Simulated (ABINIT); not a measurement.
**AgBr (Fm-3m): G0W0 on several meshes in ABINIT**

Aim: the GW shift of AgBr (Fm-3m) against the k mesh.

Method: LDA and many-body steps on it, plane waves, in ABINIT 10.8.3.

Report form: the programs' logs are mostly left out.

The database entry behind the starting cell differs from later determinations by our own check (about 0.6 % short of the room-temperature cell), so it need not match the best structure at ambient conditions.

### Step 1. Set-up

The structure is cubic, space group Fm-3m (No. 225). The conventional cell has a = 5.740 Å, b = 5.740 Å, c = 5.740 Å, α = 90.00°, β = 90.00°, γ = 90.00°. Ag has 6 Br at 2.87 Å nearest. Nearest to Br lie 6 Ag at 2.87 Å. Farther neighbours and most contacts between anions are not listed.

The cell and positions come from the Crystallography Open Database and are kept as given unless a step says otherwise.

### Step 2. Empty states on the mesh, 4×4×4 mesh, 162 bands

This step: ABINIT 10.8.3; DFT, LDA, plane waves, norm-conserving pseudopotentials.

The sums over transitions need many empty states on a uniform mesh; this step solves for them.

run.abi

```
acell 3*1.0 Angstrom
rprim 
  -0.000000000000 2.870150000000 2.870150000000
  2.870150000000 0.000000000000 2.870150000000
  2.870150000000 2.870150000000 0.000000000000
ntypat 2
znucl 47 35
natom 2
typat 1 2
xred 
  0.000000000000 0.000000000000 0.000000000000
  0.500000000000 0.500000000000 0.500000000000
pp_dirpath "pseudos"
pseudos "Ag.upf, Br.upf"
ecut 39
ngkpt 4 4 4
nshiftk 1
shiftk 0 0 0
kptopt 1
chksymbreak 0
irdden 1
istwfk *1
nband 162
prtvol 0
optdriver 6
gwr_task "HDIAGO"
paral_kgb 0
occopt 1
indata_prefix "in"
outdata_prefix "out"
tmpdata_prefix "tmp"
```

Started as:

```sh
> OMP_NUM_THREADS=1 mpirun -n 4 abinit run.abi > log
```

It took 78 s on 4 MPI ranks of Intel Xeon Platinum 8488C (Sapphire Rapids), shared host; peak memory 3.2 GiB.

This step gave:

- gap: 0.3744 eV
- k of the valence top: 0.5, 0, 0
- k of the conduction bottom: 0, 0, 0
- least direct gap: 2.306 eV
- k points computed: 8
- lowest point of the top converged band, above the valence top: 110.2391 eV

On this mesh the gap is 0.374 eV.

The density comes from a self-consistent run that is not shown.

### Step 3. Screening, 4×4×4 mesh, 70 bands, screening to 141.5 eV

The RPA dielectric matrix is built and inverted for each q.

This step: RPA screening on LDA, plane waves, norm-conserving pseudopotentials.

Changes to run.abi since step 2:

```diff
@@ -20,10 +20,11 @@
 chksymbreak 0
-irdden 1
 istwfk *1
-nband 162
-prtvol 0
-optdriver 6
-gwr_task "HDIAGO"
-paral_kgb 0
 occopt 1
+irdwfk 1
+optdriver 3
+nband 70
+ecuteps 5.2
+inclvkb 2
+awtr 1
+symchi 1
 indata_prefix "in"
```

The job ended after 29 s (4 MPI ranks; peak memory 0.8 GiB; 1.9 min of CPU time).

This step gave:

```yaml
eps_infinity_with_local_fields_on_this_mesh_along_the_program_s_q_direction: 7.750
the_same_without_local_fields: 8.299
plasma_frequency: 27.53 eV
plane_waves_in_the_screening_matrix: 169
```

Local fields lower ε∞ by 7 %. On a Γ-centred mesh this coarse the value itself is usually too large, while a short band sum pulls it down.

### Step 4. 4×4×4

The self-energy is evaluated for the states that the input lists, and the levels follow from it, in one-shot runs by the linearised quasiparticle equation.

This step: G0W0 on LDA, plane waves, norm-conserving pseudopotentials.

Changes to run.abi since step 3:

```diff
@@ -23,8 +23,17 @@
 irdwfk 1
-optdriver 3
+optdriver 4
 nband 70
+gwcalctyp 0
+ecutsigx 39
+symsigma 1
+nkptgw 2
+kptgw 
+  0.5000000000 0.0000000000 0.0000000000
+  0.0000000000 0.0000000000 0.0000000000
+bdgw 
+  12 15
+  11 17
 ecuteps 5.2
-inclvkb 2
-awtr 1
-symchi 1
+irdscr 1
+ppmodel 1
 indata_prefix "in"
```

Run time: 8 s. Hardware: 4 MPI ranks; peak memory 0.78 GiB; 30 s of CPU time.

This step gave:

- G0W0 gap on the points computed: 1.648 eV
- starting gap on the mesh: 0.3744 eV
- k of the valence top: 0.5, 0, 0
- k of the conduction bottom: 0, 0, 0
- Z at the valence top: 0.796
- Z at the conduction bottom: 0.824
- least direct G0W0 gap on the computed points: 3.686 eV

The gap on the mesh goes from 0.37 eV to 1.65 eV, a correction of +1.27 eV.

### Step 5. Empty states on the mesh, 6×6×6 mesh, 76 bands

This step: DFT, LDA, plane waves, norm-conserving pseudopotentials.

Changes to run.abi since step 4:

```diff
@@ -15,3 +15,3 @@
 ecut 39
-ngkpt 4 4 4
+ngkpt 6 6 6
 nshiftk 1
@@ -20,20 +20,10 @@
 chksymbreak 0
+iscf -2
+irdden 1
 istwfk *1
-occopt 1
-irdwfk 1
-optdriver 4
-nband 70
-gwcalctyp 0
-ecutsigx 39
-symsigma 1
-nkptgw 2
-kptgw 
-  0.5000000000 0.0000000000 0.0000000000
-  0.0000000000 0.0000000000 0.0000000000
-bdgw 
-  12 15
-  11 17
-ecuteps 5.2
-irdscr 1
-ppmodel 1
+nband 76
+nbdbuf 6
+tolwfr 1e-09
+nstep 60
+prtvol 0
 indata_prefix "in"
```

Elapsed: 33 s, on 4 MPI ranks; peak memory 0.37 GiB; 2.2 min of CPU time.

Numbers from this step:

```yaml
gap: 0.3742 eV
k_of_the_valence_top: 0.5, 0, 0
k_of_the_conduction_bottom: 0, 0, 0
least_direct_gap: 2.306 eV
k_points_computed: 16
lowest_point_of_the_top_converged_band_above_the_valence_top: 58.2658 eV
```

On this mesh the gap is 0.374 eV.

### Step 6. Screening, 6×6×6 mesh, 70 bands, screening to 141.5 eV

This step: RPA screening on LDA, plane waves, norm-conserving pseudopotentials.

Changes to run.abi since step 5:

```diff
@@ -20,10 +20,11 @@
 chksymbreak 0
-iscf -2
-irdden 1
 istwfk *1
-nband 76
-nbdbuf 6
-tolwfr 1e-09
-nstep 60
-prtvol 0
+occopt 1
+irdwfk 1
+optdriver 3
+nband 70
+ecuteps 5.2
+inclvkb 2
+awtr 1
+symchi 1
 indata_prefix "in"
```

The job ended after 2.1 min (4 MPI ranks; peak memory 1.3 GiB).

Numbers from this step:

* ε∞ with local fields, on this mesh, along the program's q direction: 6.672
* the same without local fields: 7.196
* plasma frequency: 27.53 eV
* plane waves in the screening matrix: 169

### Step 7. 6×6×6

This step: G0W0 on LDA, plane waves, norm-conserving pseudopotentials.

Changes to run.abi since step 6:

```diff
@@ -23,8 +23,17 @@
 irdwfk 1
-optdriver 3
+optdriver 4
 nband 70
+gwcalctyp 0
+ecutsigx 39
+symsigma 1
+nkptgw 2
+kptgw 
+  0.5000000000 0.0000000000 0.0000000000
+  0.0000000000 0.0000000000 0.0000000000
+bdgw 
+  12 15
+  11 17
 ecuteps 5.2
-inclvkb 2
-awtr 1
-symchi 1
+irdscr 1
+ppmodel 1
 indata_prefix "in"
```

The job ended after 16 s (4 MPI ranks; peak memory 1.3 GiB).

This step gave:

```
G0W0 gap on the points computed              : 1.651 eV
starting gap on the mesh                     : 0.3742 eV
k of the valence top                         : 0.5, 0, 0
k of the conduction bottom                   : 0, 0, 0
Z at the valence top                         : 0.796
Z at the conduction bottom                   : 0.825
least direct G0W0 gap on the computed points : 3.688 eV
```

Against G0W0 in ABINIT (4×4×4 mesh, 70 bands, screening to 141.5 eV, Godby-Needs plasmon pole), the gap moves by +0.003 eV.

### Step 8. Side by side

Times are wall times on 4 MPI ranks of Intel Xeon Platinum 8488C (Sapphire Rapids), shared host, good to a factor of about two. A run's time includes the screening step that it read.

| run | mesh | bands | screening cutoff (eV) | DFT gap (eV) | gap on the mesh (eV) | direct (eV) | ε∞ used | time |
| --- | --- | --- | --- | --- | --- | --- | --- | --- |
| 4×4×4 | 4×4×4 | 70 | 141.5 | 0.374 | 1.648 | 3.686 | 7.75 | 37 s |
| 6×6×6 | 6×6×6 | 70 | 141.5 | 0.374 | 1.651 | 3.688 | 6.67 | 2.3 min |

### Step 9. Results

| Property | Result |
| --- | --- |
| 4×4×4 | 1.648 eV |
| 6×6×6 | 1.651 eV |
| known limits | not at the basis limit; d shell near the gap, gap tends to lie low; no spin-orbit coupling; coarse k mesh |

**Reading.** 6×6×6: +0.003 eV against 4×4×4. Bands and cutoff are finite, so the gap is not at the basis limit. The miss can reach some tenths of an eV and take either sign; the mesh is an error of its own. In the G0W0 runs levels were corrected at 2 k points alone, so a gap called «on the mesh» is the least over those, and an edge elsewhere would be missed. The 4×4×4 mesh is coarse for this cell, which bears on the long-range parts of exchange and screening. A d shell, filled or nearly so, lies near the gap. One-shot GW converges very slowly in bands there, not always from below, and on a semilocal start the gap tends to come out low; starts rich in exact exchange can overshoot instead. The many-body steps are scalar-relativistic: spin-orbit coupling is not in them.

[Paths, hosts, dates, memory and timing lines, banners, echoed tables and standing remarks are left out of the program output.]

[Logs are printed without paths, hosts, clocks, repeated set-up lines and the standing remarks that a program may print on its own settings, such as how far it seeks lower states.]

[Runs of the session that timed out or met a known fault of the program may be left out.]

[Hosts, paths, dates, database ids (printed as entryN), source tags and the programs' standing remarks are cut or masked in the printed files.]

[G0W0 gaps are taken among the corrected bands and points alone; a level outside them can change the order at an edge.]

[Where the unnamed code stands beside ABINIT at settings called matched, ABINIT's density can come from a denser mesh and the files from another edition; pairs whose starting gaps differed by over 0.03 eV were left out, so agreement reads better than it is.]
